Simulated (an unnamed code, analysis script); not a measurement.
# Magnetovolume effects in SrFeTe3, part 2 of 2

Wanted: energy and moment of SrFeTe3 against volume, with typed moments, small moments and no spin.

unnamed code; LDA with U = 2.25 eV on Fe d (ortho-atomic projectors), PAW set soft_1 (files made for PBE).

So far. Step 3 (Mesh refined): The run ends non-magnetic, with a net moment of 0 μB a cell, against 0 μB on the first mesh. Step 4 (Factor 0.7, typed moments): It ends non-magnetic, with 0 μB on the largest site.

### 5. Factor 0.7, starting moments cut to 30 %

Level of this step: unnamed-code DFT, collinear, cell scaled evenly; LDA+U, PAW set soft_1; PAW set soft_1 (unnamed code).

A self-consistent run from these starting moments shows which magnetic state they lead to.

Input file input.yaml:

```yaml
crystal:
  lattice:
    - [3.82845382, 0.0, 0.0]
    - [0.0, 3.82845382, 0.0]
    - [0.0, 0.0, 3.82845382]
  atoms:
    - { symbol: Sr, position: [0.0, 0.0, 0.0] }
    - { symbol: Fe, position: [0.5, 0.5, 0.5], spin: 1.2 }
    - { symbol: Te, position: [0.0, 0.5, 0.5] }
    - { symbol: Te, position: [0.5, 0.0, 0.5] }
    - { symbol: Te, position: [0.5, 0.5, 0.0] }
magnetization:
  spin_polarized: true
kpoints:
  mp_grid: { grid: [10, 10, 10] }
hamiltonian:
  xc: lda
  hubbard:
    projectors: ortho-atomic
    sites: [{ species: Fe, l: d, u_eff: 2.25 }]
  pseudopotentials: { kind: paw, paw: { folder: soft_1 }, xc_functional: pbe }
scf:
  occupations: { method: fermi_dirac, width: 0.02 }
  max_iter: 120
  convergence: { dr2_threshold: 1.0e-08 }
basis:
  ecutwfc: 420.0
output:
  stress: true
```

Launch:

```sh
$ dft run input.yaml --threads 1 --pin off --max-ram 2560MiB --backend cpu --events-out ev --progress --plain --runs-dir out
```

Numbers of over 12 decimals in the logs are rounded to 6 here.

What it wrote:

```text
[...]
Crystal: 5 atoms, lattice volume = 56.114 Å³
Basis set: ecut = 420 eV, 1045 PW (Γ)
Bands: 46, of which v1, the nominal top of the filled ones, is band 37 counted from 1 (36 counted from 0)
Symmetry: 48 space group operations
[...]
k-points: 56 of 1000
[...]
Internal energy: -28310.224337 eV  (E = F + TS)
E sigma→0 (E₀):  -28310.224969 eV
Entropy (-TS):   -0.001264 eV (-0.253 meV/atom)
Fermi energy:    30.630465 eV
[...]
--- Stress (GPa, compression-positive) ---
      329.437272       0.000000       0.000000
       -0.000000     329.437272       0.000000
        0.000000       0.000000     329.437272
  P = ⅓ Tr σ = 329.4373 GPa (3294.373 kbar)
Occupation matrices written to <dir>
[key lines of the parts left out:]
SCF converged after 14 iterations
Magnetization: -0.0000 μB (37.0000 up, 37.0000 down)
Free energy (F): -28310.225601 eV
```

The job ended after 3.9 min (1 thread of Arm Neoverse V1, shared host; peak memory 2.2 GiB).

It ends non-magnetic, with 0 μB on the largest site.

### 6. Factor 0.86, typed moments

A self-consistent run from these starting moments shows which magnetic state they lead to.

input.yaml, the sections that differ from step 5:

```yaml
crystal:
  lattice:
    - [4.10037474, 0.0, 0.0]
    - [0.0, 4.10037474, 0.0]
    - [0.0, 0.0, 4.10037474]
  atoms:
    - { symbol: Sr, position: [0.0, 0.0, 0.0] }
    - { symbol: Fe, position: [0.5, 0.5, 0.5], spin: 4.0 }
    - { symbol: Te, position: [0.0, 0.5, 0.5] }
    - { symbol: Te, position: [0.5, 0.0, 0.5] }
    - { symbol: Te, position: [0.5, 0.5, 0.0] }
# magnetization, kpoints, hamiltonian, scf, basis, output: as in step 5
```

What it wrote:

```text
[...]
Crystal: 5 atoms, lattice volume = 68.940 Å³
Basis set: ecut = 420 eV, 1357 PW (Γ)
Bands: 47, of which v1, the nominal top of the filled ones, is band 37 counted from 1 (36 counted from 0)
Symmetry: 48 space group operations
[...]
k-points: 56 of 1000
[...]
Internal energy: -28328.815927 eV  (E = F + TS)
E sigma→0 (E₀):  -28328.818479 eV
Entropy (-TS):   -0.005104 eV (-1.021 meV/atom)
Fermi energy:    24.303372 eV
[...]
--- Stress (GPa, compression-positive) ---
      158.613656       0.000000       0.000000
       -0.000000     158.613656       0.000000
        0.000000       0.000000     158.613656
  P = ⅓ Tr σ = 158.6137 GPa (1586.137 kbar)
Occupation matrices written to <dir>
[key lines of the parts left out:]
SCF converged after 20 iterations
Magnetization: 0.0000 μB (37.0000 up, 37.0000 down)
Free energy (F): -28328.821031 eV
```

Run time: 7.3 min. Hardware: 1 thread; peak memory 2 GiB.

It ends non-magnetic, with 0 μB on the largest site.

### 7. Factor 1, typed moments

input.yaml: that of step 6 with these lines changed.

```diff
@@ -2,5 +2,5 @@
   lattice:
-    - [4.10037474, 0.0, 0.0]
-    - [0.0, 4.10037474, 0.0]
-    - [0.0, 0.0, 4.10037474]
+    - [4.311788, 0.0, 0.0]
+    - [0.0, 4.311788, 0.0]
+    - [0.0, 0.0, 4.311788]
   atoms:
```

What it wrote:

```text
[...]
Crystal: 5 atoms, lattice volume = 80.163 Å³
Basis set: ecut = 420 eV, 1551 PW (Γ)
Bands: 47, of which v1, the nominal top of the filled ones, is band 37 counted from 1 (36 counted from 0)
Symmetry: 48 space group operations
[...]
k-points: 56 of 1000
[...]
Internal energy: -28337.145499 eV  (E = F + TS)
E sigma→0 (E₀):  -28337.147544 eV
Entropy (-TS):   -0.004090 eV (-0.818 meV/atom)
Fermi energy:    20.403397 eV
[...]
--- Stress (GPa, compression-positive) ---
       86.594206      -0.000000       0.000000
       -0.000000      86.594206       0.000000
        0.000000      -0.000000      86.594206
  P = ⅓ Tr σ = 86.5942 GPa (865.942 kbar)
Occupation matrices written to <dir>
[key lines of the parts left out:]
SCF converged after 23 iterations
Magnetization: -0.0000 μB (37.0000 up, 37.0000 down)
Free energy (F): -28337.149589 eV
```

Elapsed: 68 s, on 1 thread; peak memory 0.92 GiB.

It ends non-magnetic, with 0 μB on the largest site.

### 8. Factor 1.15, typed moments

input.yaml: that of step 7 with these lines changed.

```diff
@@ -2,5 +2,5 @@
   lattice:
-    - [4.311788, 0.0, 0.0]
-    - [0.0, 4.311788, 0.0]
-    - [0.0, 0.0, 4.311788]
+    - [4.51741524, 0.0, 0.0]
+    - [0.0, 4.51741524, 0.0]
+    - [0.0, 0.0, 4.51741524]
   atoms:
```

What it wrote:

```text
[...]
Crystal: 5 atoms, lattice volume = 92.187 Å³
Basis set: ecut = 420 eV, 1791 PW (Γ)
Bands: 47, of which v1, the nominal top of the filled ones, is band 37 counted from 1 (36 counted from 0)
Symmetry: 48 space group operations
[...]
k-points: 56 of 1000
[...]
Internal energy: -28341.928098 eV  (E = F + TS)
E sigma→0 (E₀):  -28341.930080 eV
Entropy (-TS):   -0.003964 eV (-0.793 meV/atom)
Fermi energy:    17.190483 eV
[...]
--- Stress (GPa, compression-positive) ---
       45.017784       0.000000       0.000000
        0.000000      45.017784       0.000000
        0.000000       0.000000      45.017784
  P = ⅓ Tr σ = 45.0178 GPa (450.178 kbar)
Occupation matrices written to <dir>
[key lines of the parts left out:]
SCF converged after 25 iterations
Magnetization: -0.0000 μB (37.0000 up, 37.0000 down)
Free energy (F): -28341.932061 eV
```

Run time: 6.3 min. Hardware: 1 thread; peak memory 1.6 GiB.

It ends non-magnetic, with 0 μB on the largest site.

### 9. Factor 1.25, no spin

input.yaml, the sections that differ from step 8:

```yaml
crystal:
  lattice:
    - [4.64473282, 0.0, 0.0]
    - [0.0, 4.64473282, 0.0]
    - [0.0, 0.0, 4.64473282]
  atoms:
    - { symbol: Sr, position: [0.0, 0.0, 0.0] }
    - { symbol: Fe, position: [0.5, 0.5, 0.5] }
    - { symbol: Te, position: [0.0, 0.5, 0.5] }
    - { symbol: Te, position: [0.5, 0.0, 0.5] }
    - { symbol: Te, position: [0.5, 0.5, 0.0] }
# kpoints, hamiltonian, scf, basis, output: as in step 8
# magnetization: removed
```

What it wrote:

```text
[...]
Crystal: 5 atoms, lattice volume = 100.203 Å³
Basis set: ecut = 420 eV, 1935 PW (Γ)
Bands: 42, of which v1, the nominal top of the filled ones, is band 37 counted from 1 (36 counted from 0)
Symmetry: 48 space group operations
[...]
k-points: 56 of 1000
[...]
Free energy (F): -28343.735683 eV
[...]
Internal energy: -28343.731622 eV  (E = F + TS)
E sigma→0 (E₀):  -28343.733653 eV
Entropy (-TS):   -0.004062 eV (-0.812 meV/atom)
Fermi energy:    15.452132 eV
[...]
--- Stress (GPa, compression-positive) ---
       28.142982       0.000000       0.000000
       -0.000000      28.142982       0.000000
        0.000000       0.000000      28.142982
  P = ⅓ Tr σ = 28.1430 GPa (281.430 kbar)
Occupation matrices written to <dir>
[key lines of the parts left out:]
SCF converged after 14 iterations
```

Run time: 24 s. Hardware: 1 thread; peak memory 0.65 GiB.

This is the reference without moments at this size.

The other 18 runs of this kind were made alike; their results stand in the table below.

### 10. Side runs that gave no result

| changed | outcome |
| --- | --- |
| basis.ENCUT | refused or stopped by the program |

### 11. The curves

```
factor  E typed (meV/atom)  E small  E no spin  largest moment, typed (μB)  small   state, typed   state, small
   0.7              6703.3   6703.3     6703.3                        0.00   0.00   non-magnetic   non-magnetic
  0.78              4507.5   4507.5     4507.5                        0.00   0.00   non-magnetic   non-magnetic
  0.86              2984.2   2984.2     2984.2                        0.00   0.00   non-magnetic   non-magnetic
  0.93              2026.3   2026.3     2026.3                        0.00   0.00   non-magnetic   non-magnetic
     1              1318.5   1318.5     1318.5                        0.00   0.00   non-magnetic   non-magnetic
  1.07               794.6    794.6      794.6                        0.00   0.00   non-magnetic   non-magnetic
  1.15               362.0    362.0      362.0                        0.00   0.00   non-magnetic   non-magnetic
  1.25                 0.0      0.0        1.2                        1.03   1.03  ferromagnetic  ferromagnetic
```

### 12. Results

```yaml
lowest_run: factor 1.25, typed moments (an end of the range)
largest_moment_typed_start: 0 μB at 0.7 to 1.03 μB at 1.25
gain_by_magnetism: 0.0 to 1.2 meV/atom
```

From a factor of 0.7 to 1.25 the largest moment goes from 0 to 1.03 μB. The moment is lost at factors of 1.15 or less among those run. Site moments are taken in spheres that grow with the cell. It rises fastest, by 1.0 μB between 1.15 and 1.25; the grid is too coarse to tell a step from a steep rise, and under a U the orbital filling can change as well. Both magnetic starts, which share one pattern of signs, end on one state at every size; other orders were not tried. The cell's shape and the atoms were not relaxed. The 24 scaled-cell runs took 86 min of wall time, added up. Under a U each run can settle in its own orbital filling.

[Logs and program files are shortened in this print: banners, set-up blocks, solver, clock and traceback lines can be left out without a mark of their own.]

[Logs are printed without paths, hosts, clocks, repeated set-up lines and the standing remarks that a program may print on its own settings, such as how far it seeks lower states.]

[Hosts, paths, dates, database ids (printed as entryN), source tags and the programs' standing remarks are cut or masked in the printed files.]

[Where the input sets lower_state_search to off, the program did not look for lower states, so one may exist.]
